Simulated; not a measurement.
# Ag2S (P2_1/c): a many-body input that goes wrong, and its mend

A first try at the G0W0 gap of Ag2S (P2_1/c), what the program said, and an input that works.

Calculated with an electronic-structure code; G0W0 on LDA, plane waves, PAW.

In doubt: one-shot GW on d or f shells is unsure, so the values of those runs are not to be relied on.

## 1. The structure

The structure is monoclinic, space group P2_1/c (No. 14). Conventional cell: a = 4.231 Å, b = 6.930 Å, c = 8.290 Å, α = 90.00°, β = 110.70°, γ = 90.00°. Nearest to Ag lie 3 S at 2.48 to 3.03 Å. Nearest to Ag lie 4 S at 2.55 to 2.99 Å. S has 7 Ag at 2.48 to 3.03 Å nearest. Farther neighbours and most contacts between anions are not listed.

The cell and positions come from the Crystallography Open Database and are kept as given unless a step says otherwise. The default PAW set here is soft_2. Its files were made with PBE.

## 2. First try

File input.yaml:

```yaml
crystal:
  lattice:
    - [4.231, 0.0, 0.0]
    - [0.0, 6.93, 0.0]
    - [-2.9302236439, 0.0, 7.7552644279]
  atoms:
    - { symbol: Ag, position: [0.4562, 0.9831, 0.6925] }
    - { symbol: Ag, position: [0.5438, 0.4831, 0.8075] }
    - { symbol: Ag, position: [0.5438, 0.0169, 0.3075] }
    - { symbol: Ag, position: [0.4562, 0.5169, 0.1925] }
    - { symbol: Ag, position: [0.8535, 0.6787, 0.5638] }
    - { symbol: Ag, position: [0.1465, 0.1787, 0.9362] }
    - { symbol: Ag, position: [0.1465, 0.3213, 0.4362] }
    - { symbol: Ag, position: [0.8535, 0.8213, 0.0638] }
    - { symbol: S, position: [0.2388, 0.762, 0.8694] }
    - { symbol: S, position: [0.7612, 0.262, 0.6306] }
    - { symbol: S, position: [0.7612, 0.238, 0.1306] }
    - { symbol: S, position: [0.2388, 0.738, 0.3694] }
kpoints:
  mp_grid: { grid: [4, 2, 2] }
hamiltonian:
  xc: lda
scf:
  occupations: { method: fixed }
gw:
  n_empty_bands: 4
  ecut_chi: 60
  qp_bands: [v1, c9]
  qp_kpoints: band_edges
  screening: { model: contour_deformation }
```

Started as:

```
$ dft run input.yaml --threads 3 --pin off --max-ram 92160MiB --backend cpu --events-out ev --progress --plain --runs-dir out
```

Numbers of over 12 decimals in the logs are rounded to 6 here.

Log:

```text
Error: invalid value for `gw.qp_bands`: [v1, c9] must end among the 92 bands that are solved (gw.n_empty_bands), of which c4 is the highest
```

Wall time 0.14 s (3 threads of AMD EPYC 7R13 (Zen 3), shared host); peak memory 0.11 GiB.

**Diagnosis.**

The program refused the input before any cycle.

The program's message: “Error: invalid value for `gw.qp_bands`: [v1, c9] must end among the 92 bands that are solved (gw.n_empty_bands), of which c4 is the highest”

The fault: window above the summed bands. Levels can be corrected only among the bands that are solved.

## 3. A better input

Now the one-shot GW correction: screening in the RPA, then the self-energy of the levels asked for.

Changes to input.yaml since step 2:

```diff
@@ -25,5 +25,5 @@
 gw:
-  n_empty_bands: 4
-  ecut_chi: 60
-  qp_bands: [v1, c9]
+  n_empty_bands: 171
+  ecut_chi: 48
+  qp_bands: [v4, c4]
   qp_kpoints: band_edges
```

Started as:

```
$ dft run input.yaml --threads 3 --pin off --max-ram 92160MiB --backend cuda --events-out ev --progress --plain --runs-dir out --devices 1 --max-vram 13GiB
```

Log:

```text
GPUs: using 1 of 1 available (devices: 1).
[...]
device memory: the entry about to start is reckoned to put 4.6 GiB on a device that reports 28.2 GiB free (of which the cap on the GPU budget leaves the run 13.0 GiB)
GPU FFT provider: cuFFT
GPU libraries: cuBLAS 13.8.2, cuFFT 12.4.0, cuSOLVER 12.3.4
Crystal: 12 atoms, lattice volume = 227.391 Å³
Basis set: ecut = 420 eV, 4439 PW (Γ)
Bands: 106, of which v1, the nominal top of the filled ones, is band 88 counted from 1 (87 counted from 0)
Symmetry: 4 space group operations
[...]
k-points: 12 of 16
[...]
GPU buffer pool allocated for 86400 grid points (all kernels)
GPU transforms: local potential and band sums: pruned to the plane-wave sphere, on 30×48×60
[...]
SCF iter   1: F=—  HF=-63142.806910 eV  |F-HF|=—  |Δ(HF+E_count)|=         —  Δρ=1.24e-2  dr2=3.24e-1  ethr=1.77e-3  ⟨swp⟩=4.2  Hψ=3539  notcnv=0  defer=177
[...]
0    85     10.9912   -24.4014     3.3578   -21.2644  0.7290    11.2103    11.2120  root
     0    86     11.1481   -26.4359     3.6558   -22.9916  0.7334    11.3601    11.3596  root
     0    87     11.6108   -26.0753     3.3153   -23.0236  0.7370    11.8722    11.8744  root
     0    88     11.7021   -25.4582     3.1790   -22.5647  0.7369    11.9852    11.9877  root
     0    89     12.3007   -20.3978    -1.1761   -22.2173  0.7502    12.9552    12.9442  root
     0    90     12.5837   -11.2782    -3.1668   -15.1823  0.7697    13.3353    13.3210  root
     0    91     14.0798   -10.3836    -3.4512   -14.5486  0.7629    14.8084    14.7934  root
     0    92     14.5540   -12.4678    -3.7045   -17.0565  0.7568    15.4575    15.4382  root
[...]
11    89     13.9360   -10.7578    -3.5418   -15.0906  0.7594    14.7426    14.7270  root
    11    90     13.9360   -10.7578    -3.5418   -15.0906  0.7594    14.7426    14.7270  root
    11    91     14.5671   -11.2588    -3.5570   -15.5822  0.7591    15.3496    15.3335  root
    11    92     14.5671   -11.2588    -3.5570   -15.5822  0.7591    15.3496    15.3335  root
[key lines of the parts left out:]
SCF converged after 8 iterations
Free energy (F): -63142.710619 eV
Fermi energy:    11.702115 eV
```

Wall time 18 s (1 × NVIDIA H100 80GB HBM3 (shared by 6 runs) with 3 threads); peak memory 1.5 GiB; 32 s of CPU time.

The column dr2 measures how far the density is from self-consistency, as an energy; F and HF (Harris–Foulkes) agree once it is small.

This step gave:

| Quantity | Value |
| --- | --- |
| bands summed | 259 |
| RPA ε∞ on this mesh (eigenvalues) | 15.94, 17.00, 24.19 |
| plane waves in the screening matrix | 173 |
| q-points in the mesh | 16 |
| G0W0 gap on the mesh | 0.9565 eV |
| k of the valence top | 0, 0, 0 |
| k of the conduction bottom | 0, 0, 0 |
| starting gap on the mesh | 0.5986 eV |
| Z at the valence top | 0.7369 |
| Z at the conduction bottom | 0.7502 |
| least direct G0W0 gap on the computed points | 0.9565 eV |

The gap on the mesh goes from 0.60 eV to 0.96 eV, a correction of +0.36 eV. Between the two edge states, bare exchange in place of the xc potential would open the gap by 4.71 eV, and correlation takes back 4.36 eV.

## 4. Results

| Property | Result |
| --- | --- |
| first try | refused after 0.14 s |
| better run | G0W0 gap on the mesh 0.96 eV (4×2×2 mesh, 171 empty bands, screening to 48 eV) |

In words: The second run differs in: empty bands, screening cutoff (eV) and levels asked. Bands and cutoff are finite, so the gap is not at the basis limit. The miss can reach some tenths of an eV and take either sign; the mesh is an error of its own. The 4×2×2 mesh is coarse for this cell (its supercell is 14 Å along the shortest edge). The RPA ε∞ on it, from the LDA start, is 15.94, 17.00 and 24.19; such meshes misread the long-range screening, most where the gap is narrow. The many-body steps are scalar-relativistic: spin-orbit coupling is not in them.

[Paths, hosts, dates, memory and timing lines, banners, echoed tables and standing remarks are left out of the program output.]

[Logs are printed without paths, hosts, clocks, repeated set-up lines and the standing remarks that a program may print on its own settings, such as how far it seeks lower states.]

[Runs of the session that timed out or met a known fault of the program may be left out.]

[Cells called generated may have been cut or substituted from an entry of the Crystallography Open Database or the Materials Project.]

[Hosts, paths, dates, database ids (printed as entryN), source tags and the programs' standing remarks are cut or masked in the printed files.]
